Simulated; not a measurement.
# Charge state +1 of N_O in SiO2 (P3_121), part 2 of 2

One charge state (+1) of a substitutional impurity in SiO2 (P3_121), run in a cell of 72 host atoms with 1 O taken out and 1 N put in.

Plane-wave PAW DFT, r2SCAN; relaxation and single points of a defect supercell at fixed charge in a uniform background.

So far: The starting structure; Geometry, r2SCAN.

## Step 2: Geometry, r2SCAN (continued)

Level of this step: plane-wave PAW DFT, r2SCAN; relaxation of all atoms of a defect supercell at fixed charge in a uniform background; PAW set soft_1.

Relaxation path:

```tsv
step	energy less that of the first step (eV)	largest force component (eV/Å)
1	0.0000	5.5277
2	-1.9868	4.0228
3	-3.6125	0.5155
4	-3.6779	0.1377
5	-3.6868	0.0626
6	-3.6871	0.0592
7	-3.6873	0.0112
8	-3.6873	0.0112
```

The atoms that moved most (Å, from the sites as typed, ahead of the random displacement, the mean shift of all atoms taken out):

```tsv
atom	dx	dy	dz	length
Si30	-0.129	0.101	0.151	0.223
Si10	0.059	-0.173	-0.100	0.209
N14	-0.035	-0.114	0.111	0.163
O16	-0.011	-0.074	-0.038	0.084
Si38	0.059	-0.026	-0.051	0.082
Si65	0.018	0.067	0.040	0.081
O15	-0.054	0.023	0.053	0.079
O35	-0.028	0.057	0.045	0.078
```

The largest force component ends at 0.0112 eV/Å, within the tolerance of 0.02 eV/Å. The energy fell by 3.69 eV, counted from the randomly displaced start.

Neighbours of N14 at the end:

```tsv
atom	distance (Å)
Si10	1.786
Si30	1.790
O16	2.565
O15	2.604
O35	2.665
O34	2.685
O4	2.686
O9	2.720
```

## Step 3: Single point

Defect states can disperse in a cell of this size, so the energy is taken again at a 2×2×2 shifted mesh, on the relaxed structure. This run also reports how far each state near the gap is spread, and the spin density at the nuclei.

The sampling is now a 2×2×2 shifted mesh.

File qp1_M2.point/input.yaml:

```yaml
crystal:
  checkpoint: "../qp1_M2.relax.run"
  host: checkpoint
total_charge: 1
basis:
  ecutwfc: 500
  xc_grid: 2
hamiltonian:
  xc: r2scan
  pseudopotentials: { kind: paw, paw: { folder: soft_1 } }
kpoints:
  mp_grid: { grid: [2, 2, 2], shift: [0.5, 0.5, 0.5] }
magnetization:
  spin_polarized: true
  initial_magnetization: 2
  spin_locking: { lock_magnetization: hard }
scf:
  occupations: { method: fermi_dirac, width: 0.01 }
  max_iter: 60
output:
  forces: true
  eigenvalues: true
  charged_corrections:
    epsilon: [2.49, 2.49, 2.52]
    static_epsilon: [4.64, 4.64, 4.86]
    defect_position: [0.293394, 0.427913, 0.558959]
  eigenstates: { localisation: true }
  populations: true
  efg: {}
checkpoint:
  read: "../qp1_M2.relax.run"
  write: "../qp1_M2.point.run"
  compress: false
  write_wavefunctions: false
  write_every: 100000
```

Run with:

```bash
dft run input.yaml --threads 8 --pin off --max-ram 22609MiB --backend cpu --events-out ev --progress --plain --runs-dir out
```

Numbers of over 12 decimals in the logs are rounded to 6 here.

Output:

```text
[...]
crystal.checkpoint: the structure is that of <dir>, a `relax` run, at its step 8: its result, under r2scan at a charge of 1 e; 72 atoms read, 0 with a starting moment; crystal.structure_sha256 for this input is
[...]
Crystal: 72 atoms, lattice volume = 908.797 Å³
Basis set: ecut = 500 eV, 23025 PW (Γ), exchange–correlation on 144×144×160 points (8 copies of the dense FFT grid, shifted against one another)
Bands: 264, of which v1, the nominal top of the filled ones, is band 191 counted from 1 (190 counted from 0)
Symmetry: 1 space group operations
[...]
k-points: 4 of 8 (time reversal used)
[...]
Stability of the state it starts from, as read at its close in the collinear treatment: not read, because the mixer in use, unlike msr1, does not test its closes by its own steps (another_mixer); its run was given moments
Starting moments: Σ|m| = 2 μB on 72 of 72 sites; this step starts from the density that it was given
[...]
SCF iter   5: F=-42538.909928 eV  HF=-42538.909928 eV  |F-HF|=1.28e-8  |Δ(HF+E_count)|=   1.03e-7  Δρ=1.55e-6 (↑1.38e-6 ↓1.55e-6)  dr2=6.92e-8  dr2_τ=8.81e-10  dr2_m=1.97e-9  M=2.000 μB ∫|m|=2.154 μB  ethr=2.62e-11  ⟨swp⟩=7.2  Hψ=9327  notcnv=0
SCF 1 converged in 5 iterations: F = -42538.909928 eV  dr2 = 6.92e-8
[...]
this state was not tested for a lower state beside it, because the mixer in use, unlike msr1, does not test its closes by its own steps (another_mixer; see scf.mixing.algorithm and scf.lower_state_search)
SCF converged after 5 iterations
Magnetization: 2.0000 μB (192.0000 up, 190.0000 down)
Absolute magnetization: 2.1545 μB (∫|ρ↑−ρ↓|, with the PAW one-centre terms)
[...]
Per-site moments (μB) at R_I (Å): [(-3.2761089039713813e-6, 0.664817), (-7.852185202639681e-5, 0.661425), (2.1203942840657756e-6, 0.664883), [... 69 left out ...]
Free energy (F): -42538.909928 eV
[...]
Internal energy: -42538.909928 eV  (E = F + TS)
E sigma→0 (E₀):  -42538.909928 eV
Fermi energy:    2.728180 (↑ 5.533508, ↓ 2.724917) eV
[...]
--- Forces (eV/Å), atoms counted from 1 ---
  atom   1  Si    -0.00627309     0.00422401     0.00191290
  atom   2  Si     0.00408709     0.00165986    -0.00530495
  [... 1 atom left out ...]
  atom   4  O      0.00409940    -0.00156781     0.00443558
  [... 4 atoms left out ...]
  atom   9  O     -0.00693298    -0.00064402     0.00093117
  atom  10  Si     0.00512789    -0.00292647    -0.00058060
  [... 3 atoms left out ...]
  atom  14  N     -0.00122209     0.00284309     0.00771135
  atom  15  O     -0.00277553     0.00847075     0.00076642
  atom  16  O     -0.00325526    -0.00038960    -0.00364286
  [... 9 atoms left out ...]
  atom  26  O      0.00681690     0.00064555     0.00233317
  [... 3 atoms left out ...]
  atom  30  Si    -0.00546356    -0.00894989    -0.00755423
  [... 3 atoms left out ...]
  atom  34  O     -0.00246133    -0.00584031     0.00066411
  atom  35  O      0.00968177     0.00456464     0.00630217
  [... 37 atoms left out ...]
  max |Σ_I F_I| component: 1.51e-3 eV/Å
--- PAW observables at the nuclei: V_zz in 10²¹ V/m², potentials from the cell's mean, atoms counted from 1 ---
  [... 6 lines on atoms farther from the defect left out ...]
  atom   4  O  V_zz =    +8.871075   η = 0.3957   by run symmetry: allowed
            electrostatic potential = -618.697768 V   contact ρ = 2152.345184 e/Å³   contact ρ_s (e/Å³): all electrons +0.014631, valence +0.112952
  [... 8 lines on atoms farther from the defect left out ...]
  atom   9  O  V_zz =    +8.590169   η = 0.3563   by run symmetry: allowed
[...]
atom  10  Si V_zz =    +4.174836   η = 0.0510   by run symmetry: allowed
[...]
atom  14  N  V_zz =    -7.664860   η = 0.0346   by run symmetry: allowed
[...]
atom  15  O  V_zz =    +8.216272   η = 0.1611   by run symmetry: allowed
[...]
atom  16  O  V_zz =    +8.245765   η = 0.2526   by run symmetry: allowed
[...]
atom  26  O  V_zz =    +8.816101   η = 0.2911   by run symmetry: allowed
[...]
atom  30  Si V_zz =    +4.358603   η = 0.2105   by run symmetry: allowed
[...]
atom  34  O  V_zz =    +8.816754   η = 0.2604   by run symmetry: allowed
[...]
atom  35  O  V_zz =    +8.424602   η = 0.1909   by run symmetry: allowed
[...]
F Makov-Payne    = n/a  (the rows are of the electrons' constant alone; dft place-levels tells what screens the charge)
[...]
--- Band table (eV; the first three rows and the last of 8) ---
[...]
[... further k-points left out ...]
--- Löwdin populations: 72 sites ---
  site symbol       q [e]    m [muB]
     0     Si      2.1927    -0.0001
     1     Si      2.1890    -0.0019
  [... 1 atom left out ...]
     3      O      6.7604     0.0529
  [... 4 atoms left out ...]
     8      O      6.7700     0.0178
     9     Si      2.2454    -0.0416
  [... 3 atoms left out ...]
    13      N      5.2577     1.7611
    14      O      6.7481     0.0854
    15      O      6.7555     0.0655
  [... 9 atoms left out ...]
    25      O      6.7916     0.0061
  [... 3 atoms left out ...]
    29     Si      2.2429    -0.0428
  [... 3 atoms left out ...]
    33      O      6.7642     0.0388
    34      O      6.7627     0.0388
  [... 37 atoms left out ...]
  spilling = 0.013592 (of n_electrons = 382.000000)
```

The job ended after 2.8 min (8 threads of Arm Neoverse V2, shared host; peak memory 10 GiB; 17 min of CPU time).

The column dr2 measures how far the density is from self-consistency, as an energy; F and HF (Harris–Foulkes) agree once it is small.

Under r2SCAN at a 2×2×2 shifted mesh the largest force component on this structure is 0.01 eV/Å.

States next to the filling edge at the first k-point, on the run's own zero (eigenstates.tsv). The participation number counts the atoms that a state is spread over, of 72; bands count from 0.

```tsv
spin	band	energy (eV)	occupation	participation	largest share on	share
down	184	1.857	1.00	29.5	O72	0.09
down	185	1.949	1.00	27.4	O5	0.08
down	186	1.963	1.00	31.7	O59	0.08
down	187	1.987	1.00	34.0	O25	0.06
down	188	2.021	1.00	32.1	O18	0.06
down	189	2.047	1.00	26.4	O41	0.08
down	190	3.403	0.00	1.8	N14	0.73
down	191	3.520	0.00	1.8	N14	0.74
down	192	9.475	0.00	65.2	O34	0.02
down	193	10.161	0.00	56.5	O31	0.03
down	194	10.204	0.00	61.1	O4	0.03
up	186	1.862	1.00	30.8	O72	0.08
up	187	1.946	1.00	27.8	O5	0.08
up	188	1.963	1.00	29.6	O59	0.08
up	189	1.985	1.00	33.2	O25	0.07
up	190	2.018	1.00	32.1	O18	0.06
up	191	2.045	1.00	25.8	O62	0.08
up	192	9.434	0.00	63.1	O34	0.03
up	193	10.116	0.00	50.8	O35	0.04
up	194	10.171	0.00	57.9	O9	0.03
up	195	10.362	0.00	60.4	O13	0.03
up	196	10.857	0.00	51.6	Si30	0.04
```

Under r2SCAN at the first k-point of a 2×2×2 shifted mesh, the highest filled state is spin down, spread over 26 of 72 atoms, and the lowest empty one, 1.36 eV above it, is spin down, spread over 2 of 72 atoms.

Valence electrons by atom (Löwdin), nearest atoms first, with the excess over far atoms of the same element, which can also hold differences between inequivalent host sites (the log counts sites from 0):

```tsv
atom	distance from the centre (Å)	electrons	excess
N14	0.17	5.258	-
Si10	1.82	2.245	0.052
Si30	1.84	2.243	0.050
O34	2.65	6.764	-0.022
O9	2.69	6.770	-0.017
O16	2.69	6.755	-0.031
O4	2.69	6.760	-0.026
O35	2.70	6.763	-0.024
```

The largest moments in the atoms' spheres: N14 1.18, O15 0.07, O16 0.05, O4 0.04, O35 0.03, O34 0.03 μB.

Contact couplings A = (2/3) μ0 ge μB gN μN ρs / (2S h), for each element's most abundant magnetic isotope:

```tsv
atom	isotope	distance from the centre (Å)	contact spin density (e/Å³)	A (MHz)
N14	14N	0.17	1.69	40.4
Si10	29Si	1.82	-0.434	28.6
Si30	29Si	1.84	-0.418	27.5
O16	17O	2.69	0.255	-11.5
O15	17O	2.72	0.146	-6.5
O35	17O	2.70	0.0867	-3.9
O9	17O	2.69	0.0445	-2.0
Si11	29Si	3.96	-0.0226	1.5
Si12	29Si	4.18	0.0225	-1.5
O26	17O	3.27	0.0257	-1.2
```

From the caveats of place-levels on the r2SCAN run of this state at a 2×2×2 shifted mesh, each cut to its opening words:

- charge +1 (2 μB): its displacements don't fall off away from the defect: farther atoms stand 0.027 Å off the host's places
- charge +1 (2 μB): flagged: stability check not made

## Step 4: Results

```yaml
charge: +1
total_moment: 2.00 μB, locked in the input
energy_gained_in_the_first_finished_relaxation_of_this_state_as_set_up: 3.69 eV, from the randomly displaced start
largest_displacement_from_the_ideal_sites: 0.22 Å
neighbours_of_n14: Si 1.79, Si 1.79, O 2.56, O 2.60, O 2.67, O 2.69, O 2.69, O 2.72 Å
correction_by_place_levels_image_charge_and_alignment_r2scan: 0.42 eV
move_of_n14_off_its_site: 0.16 Å
highest_filled_state_at_the_first_k_point: spin down, spread over 26 of 72 atoms
lowest_empty_state_at_the_first_k_point: 1.36 eV above it, spin down, spread over 2 of 72 atoms
largest_moment_in_an_atom_s_sphere: 1.18 μB on N14
largest_contact_hyperfine_coupling: 40 MHz (14N, N14)
```

In words: At charge +1 the cell relaxes by 3.69 eV from its start (a figure that depends in part on that start) in its first finished relaxation; after the last one (r2SCAN) atoms stand up to 0.22 Å from the ideal sites; at the first k-point the highest filled state is spread over 26 of 72 atoms and the lowest empty one lies 1.36 eV above it. place-levels (r2SCAN) holds charge +1 at 2 μB (lowest) and 0 μB (1.13 eV over the lowest), and puts (+1/0) at 0.55 eV above the valence top, with a gap of 6.60 eV. The energy fell by 3.687 eV from the randomly displaced start; against the sites as typed, Si30 ends farthest off, by 0.22 Å, once the mean shift is taken out. Against a neutral run at the same places, place-levels reads the difference in charge as narrow (0.86 Å where it is widest against the cell, wide from 1.48 Å); the carrier so read can be that of either run. Keep in mind: r2SCAN makes the gap too small and tends to spread out bound carriers.

[Logs are printed without paths, hosts, clocks, repeated set-up lines and the standing remarks that a program may print on its own settings, such as how far it seeks lower states.]

[Hosts, paths, dates, database ids (printed as entryN), source tags and the programs' standing remarks are cut or masked in the printed files.]

[A defect's name tells the site on which it was built; relaxed atoms can leave that site.]

[For some hosts the program warned that the k-mesh of the response run may be too coarse for force constants and the static dielectric constant; such warnings are not shown here.]
